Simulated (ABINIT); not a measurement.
A series of runs on BN (P6_3mc).

The database entry behind the starting cell has ideal inner coordinates that were not refined, so it need not match the best structure at ambient conditions.

Symmetry: P6_3mc, No. 186, hexagonal system. Conventional cell: a = 2.536 Å, b = 2.536 Å, c = 4.199 Å, α = 90.00°, β = 90.00°, γ = 120.00°. Nearest to B lie 4 N at 1.56 to 1.57 Å. N has 4 B at 1.56 to 1.57 Å nearest. Farther neighbours and most contacts between anions are not listed.

```
B N
1.0
     2.53600    0.00000    0.00000
    -1.26800    2.19624    0.00000
     0.00000    0.00000    4.19900
B N
2 2
Direct
  0.66667 0.33333 0.00000
  0.33333 0.66667 0.50000
  0.66667 0.33333 0.37500
  0.33333 0.66667 0.87500
```

The cell and positions come from the Crystallography Open Database and are kept as given unless a step says otherwise. This is not the form that BN usually takes at ambient conditions.

One G0W0 run on LDA (6×6×4 mesh, 136 bands, screening to 244.9 eV, Godby-Needs plasmon pole) corrected all points of the mesh. The rows give the lowest empty level at some of them and its correction, each set counted from its own valence top. Program: ABINIT 10.8.3.

```
              k point  LDA level (eV)  correction (eV)
(0.333, 0.333, 0.000)           5.052            1.903
(0.500, 0.000, 0.250)           6.846            1.909
(0.333, 0.000, 0.500)           7.249            1.914
(0.167, 0.000, 0.000)           7.731            1.975
(0.167, 0.167, 0.250)           8.374            1.975
(0.167, 0.167, 0.500)           8.864            2.051
(0.000, 0.000, 0.500)           9.632            2.003
```

Question: Fit the values against the LDA level by a straight line and predict the withheld point, (0.333, 0.167, 0.500) (LDA level = 8.149). How good is the prediction?

Least squares: the means are x = 7.678 and y = 1.961 eV; Σ(x − x̄)(y − ȳ) = 0.4138 and Σ(x − x̄)² = 13.49, so the slope is 0.03068.

correction: 1.726 +0.0307 x eV, with an r.m.s. residual of 0.029 eV. It predicts 1.976 eV; the run gave 1.974 eV, a miss of −0.002 eV, 1 % of the range of the series. The miss is well under the scatter of the fit, which is partly luck.

A rigid shift has slope zero. Here the lowest empty band is stretched by 3.1 %, and over these points the correction spans 0.15 eV.

Limits: not at the basis limit; coarse k mesh.

Measured cost of this study's runs, whether or not they are used above (ABINIT, LDA, BN, 4 atoms, cutoff 36 Ha), all on 4 MPI ranks of Arm Neoverse V1, shared host:

| run | k-mesh | bands | screening cutoff | frequencies | wall time |
| --- | --- | --- | --- | --- | --- |
| SCF | 9×9×6 | – | – | – | 9.5 s |
| states at fixed density | 6×6×4 | 144 | – | – | 28 s |
| screening | 6×6×4 | 136 | 9 Ha | plasmon pole | 1.9 min |
| G0W0 self-energy | 6×6×4 | 136 | 9 Ha | plasmon pole | 25 min |

Each time is that of one step. Some steps read the files of earlier runs, which need not all be listed here.

[Paths, hosts, dates, memory and timing lines, banners, echoed tables and standing remarks are left out of the program output.]

[Logs are printed without paths, hosts, clocks, repeated set-up lines and the standing remarks that a program may print on its own settings, such as how far it seeks lower states.]

[Runs of the session that timed out or met a known fault of the program may be left out.]

[Hosts, paths, dates, database ids (printed as entryN), source tags and the programs' standing remarks are cut or masked in the printed files.]

[G0W0 gaps are taken among the corrected bands and points alone; a level outside them can change the order at an edge.]

[Where the unnamed code stands beside ABINIT at settings called matched, ABINIT's density can come from a denser mesh and the files from another edition; pairs whose starting gaps differed by over 0.03 eV were left out, so agreement reads better than it is.]
